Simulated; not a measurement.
# Optical spectrum of Ga2SeS (model structure), level by level, part 2 of 2

Aim: to see which settings the spectrum of Ga2SeS (model structure) depends on, and what each costs. The structure is a model built here, which may or may not match a known phase.

DFT, PBE, plane-wave PAW, default files, scalar-relativistic, independent-particle optical response without local fields.

So far. Step 4 (Spin-orbit coupling): The static polarisability goes from 4.44 to 4.45 Å, the least direct gap goes from 1.99 to 1.95 eV, the onset goes from 2.19 to 2.13 eV and the strongest peak hardly moves (5.039 to 5.034 eV), at 8.1 times the base run's time. Step 6 (Biaxial strain, x +6.0 %, y +6.0 %): The static polarisability goes from 4.44 to 4.80 Å, the least direct gap goes from 1.99 to 1.19 eV, the onset goes from 2.19 to 1.64 eV and the strongest peak goes from 5.04 to 4.90 eV, at about the same cost.

### 7. Uniaxial strain, x +6.0 %

Deforming the cell changes overlaps and with them gaps and oscillator strengths.

input.yaml

```yaml
crystal:
  lattice:
    - [3.9579630458, -5.8e-09, 0.0]
    - [1.9789815282, 3.2336759828, 0.0]
    - [0.0, 0.0, 33.2064221917]
  atoms:
    - { symbol: Se, position: [0.0, 0.0, 0.3817863177] }
    - { symbol: Ga, position: [0.6666666667, 0.6666666667, 0.34547966] }
    - { symbol: Ga, position: [0.6666666667, 0.6666666667, 0.2713048544] }
    - { symbol: S, position: [0.3333333333, 0.3333333333, 0.2401893205] }
  periodic: [true, true, false]
kpoints:
  mp_grid: { grid: [8, 8, 1] }
scf:
  occupations: { method: fixed }
hamiltonian:
  xc: pbe
  pseudopotentials: { kind: paw }
output:
  optics:
    e_range: [0, 20]
    de: 0.05
    sigma: 0.15
    nscf_kmesh: { grid: [14, 14, 1] }
    bands: { spectra_wanted_up_to: 20 }
```

Command:

```bash
dft run input.yaml --threads 4 --pin off --max-ram 8192MiB --backend cpu --events-out ev --progress --plain --runs-dir out
```

Numbers of over 12 decimals in the logs are rounded to 6 here.

Output:

```text
[...]
Crystal: 4 atoms, lattice volume = 425.001 Å³
Basis set: ecut = 420 eV, 8363 PW (Γ)
Bands: 29, of which v1, the nominal top of the filled ones, is band 24 counted from 1 (23 counted from 0)
[...]
k-points: 21 of 64 (time reversal used)
[...]
SCF 1 converged in 13 iterations: F = -13939.510895 eV  dr2 = 1.58e-12
[...]
SCF converged after 13 iterations
Free energy (F): -13939.510895 eV
[...]
Fermi energy:    -5.994346 eV
[...]
(head of the table of spectra)
# eps_inf(xx yy zz) = 2.806271 2.690814 2.602725
# eps_inf_bands = all
# eps_inf_summed_bands(xx yy zz) = 2.795283 2.679834 2.591678
# eps_inf_completed(xx yy zz) = 2.806271 2.690814 2.602725
# k_sum = mesh_cells
# eps2_relative_error = 0.0008
# eps_inf_relative_error = 0.0040
# f_sum_n_eff(xx yy zz) = 19.862468 19.874619 19.806944 of n_electrons = 48.000000
# f_sum_n_eff_momentum_only(xx yy zz) = 20.419304 20.396868 20.310580
# n_bands = 143
# n_bands_set_by = photon_energy
# valid_up_to_ev = 27.730307
# evaluated_top_ev = 78.350000
# all_electron_strengths = true
# band_completion = completed
# lanczos_steps = 5
# wanted_up_to_ev = 20.000000
# change_inside_cells = 0.0001 (estimated)
```

Elapsed: 2.8 min, on 4 threads of Intel Xeon Platinum 8559C (Emerald Rapids), shared host; peak memory 3.1 GiB.

Numbers from this step:

- static polarisability along x: 4.773 Å
- onset (0.5 % absorbance, or the direct gap if higher): 1.935 eV
- strongest absorbance peak: 4.813 eV
- peak absorbance: 27.46 %
- least direct gap on the mesh: 1.516 eV
- bands summed: 143
- spectra valid up to: 27.73 eV
- electrons in the f-sum: 19.86

The atoms keep their fractional positions in the strained cell; they aren't relaxed.

The static polarisability goes from 4.44 to 4.77 Å, the least direct gap goes from 1.99 to 1.52 eV, the onset goes from 2.19 to 1.93 eV and the strongest peak goes from 5.04 to 4.81 eV, at 1.9 times the base run's time.

### 8. Sum at the mesh points, 14×14×1

How good is the plain sum over mesh points?

input.yaml: that of step 7 with these lines changed.

```diff
@@ -2,4 +2,4 @@
   lattice:
-    - [3.9579630458, -5.8e-09, 0.0]
-    - [1.9789815282, 3.2336759828, 0.0]
+    - [3.7339274017, -5.8e-09, 0.0]
+    - [1.8669637059, 3.2336759828, 0.0]
     - [0.0, 0.0, 33.2064221917]
@@ -24,2 +24,3 @@
     nscf_kmesh: { grid: [14, 14, 1] }
+    kdotp_interpolation: "off"
     bands: { spectra_wanted_up_to: 20 }
```

Output:

```text
[...]
Crystal: 4 atoms, lattice volume = 400.945 Å³
Basis set: ecut = 420 eV, 7899 PW (Γ)
Bands: 29, of which v1, the nominal top of the filled ones, is band 24 counted from 1 (23 counted from 0)
[...]
k-points: 10 of 64 (time reversal used)
[...]
SCF 1 converged in 13 iterations: F = -13939.621813 eV  dr2 = 7.84e-12
[...]
SCF converged after 13 iterations
Free energy (F): -13939.621813 eV
[...]
Fermi energy:    -5.979711 eV
[...]
(head of the table of spectra)
# eps_inf(xx yy zz) = 2.682504 2.682504 2.515226
# eps_inf_bands = all
# eps_inf_summed_bands(xx yy zz) = 2.670912 2.670912 2.503563
# eps_inf_completed(xx yy zz) = 2.682504 2.682504 2.515226
# k_sum = mesh_points (output.optics.kdotp_interpolation: off)
# eps_inf_relative_error = 0.0018
# f_sum_n_eff(xx yy zz) = 19.898696 19.898696 19.830660 of n_electrons = 48.000000
# f_sum_n_eff_momentum_only(xx yy zz) = 20.346327 20.346327 20.243547
# n_bands = 137
# n_bands_set_by = photon_energy
# valid_up_to_ev = 27.844913
# evaluated_top_ev = 78.500000
# all_electron_strengths = true
# band_completion = completed
# lanczos_steps = 5
# wanted_up_to_ev = 20.000000
```

It took 40 s on 4 threads; peak memory 1.8 GiB; 2.5 min of CPU time.

Numbers from this step:

```
static polarisability along x : 4.446 Å
least direct gap on the mesh  : 1.986 eV
bands summed                  : 137
spectra valid up to           : 27.84 eV
electrons in the f-sum        : 19.90
```

The sum runs over mesh points 0.14 Å⁻¹ apart with no interpolation, so peaks are partly noise of the mesh and static values carry its error.

The absorbance of the free sheet has structure finer than the step of the table below, so its rows give means over 0.5 eV, whole bins alone (the curve runs from 0 to 20 eV). Peaks (eV: height): base run 3.95: 16.2, 5.05: 30.4; sum at the mesh points, 14×14×1 3.85: 16.7, 5.05: 31.1.

The runs together. The absorbance of the free sheet by photon energy; means over each step:

```tsv
photon energy (eV)	base run (%)	sum at the mesh points, 14×14×1 (%)
1.5	0	0
2.0	0.161	0.293
2.5	1.07	1.03
3.0	3.14	3.13
3.5	7.27	7.14
4.0	14.4	13.7
4.5	18.7	19.4
5.0	28.5	28.1
5.5	24.5	25.5
6.0	20.8	19.7
6.5	13.2	13.6
7.0	10.7	10.5
7.5	11.1	11.5
8.0	8.21	8.22
8.5	8.76	8.28
9.0	8.77	9.36
9.5	9.67	9.25
10.0	8.11	8.08
10.5	6.76	6.98
11.0	5.36	5.21
11.5	4.41	4.33
12.0	3.56	3.67
12.5	3.19	3.23
13.0	2.70	2.65
13.5	2.72	2.68
14.0	2.53	2.59
14.5	2.60	2.61
15.0	2.59	2.56
15.5	2.38	2.40
16.0	2.22	2.20
16.5	2.11	2.11
17.0	2.24	2.22
17.5	2.25	2.28
18.0	2.11	2.13
18.5	1.87	1.77
19.0	1.75	1.83
19.5	1.99	1.96
```

The static polarisability hardly moves (4.442 to 4.446 Å) and the least direct gap stays at 1.99 eV, in 45 % of the base run's time.

### 9. Runs side by side

Missteps, static runs and runs along another axis are left out of this table.

Times are for 4 threads of Intel Xeon Platinum 8559C (Emerald Rapids), shared host. The runs compared:

```tsv
no.	run	least direct gap on the mesh (eV)	static polarisability along x (Å)	time	memory (GiB)
1	spectrum	1.986	4.442	89 s	1.8
2	spin-orbit coupling	1.954	4.452	12 min	5.7
3	biaxial strain, x +6.0 %, y +6.0 %	1.193	4.805	91 s	2.1
4	uniaxial strain, x +6.0 %	1.516	4.773	2.8 min	3.1
5	sum at the mesh points, 14×14×1 (k not converged)	1.986	4.446	40 s	1.8
```

### 10. What came out

- static polarisability along x: 4.44 Å
- onset (0.5 % absorbance, or the direct gap if higher): 2.19 eV
- strongest absorbance peak: 5.04 eV
- peak absorbance: 30.4 %

**Reading.** The static polarisability, missteps apart, moves most in “biaxial strain, x +6.0 %, y +6.0 %” (+8 %) and “uniaxial strain, x +6.0 %” (+7 %). It changes by under 1 % in “spin-orbit coupling” and “sum at the mesh points, 14×14×1”. In the base run the highest peak of the absorbance is 30.4 % of normally incident light, at 5.04 eV (E ∥ x, up to 20 eV). Across the runs of step 9 the least direct gap on the mesh runs from 1.19 eV (biaxial strain, x +6.0 %, y +6.0 %) to 1.99 eV (spectrum), while the wall time spans a factor of 18. Excitons and phonon-assisted transitions are missing, and so are local fields; PBE gaps are as a rule too small, which pulls the onset down and the polarisability up. In the base run ε includes the program's bounded estimate of what the bands above those summed add. In the base run the cell is 33.2 Å high, and the in-plane polarisability is (ε − 1) times that height over 4π; a run in another cell uses its own height.

[Logs are printed without paths, hosts, clocks, repeated set-up lines and the standing remarks that a program may print on its own settings, such as how far it seeks lower states.]

[Hosts, paths, dates, database ids (printed as entryN), source tags and the programs' standing remarks are cut or masked in the printed files.]
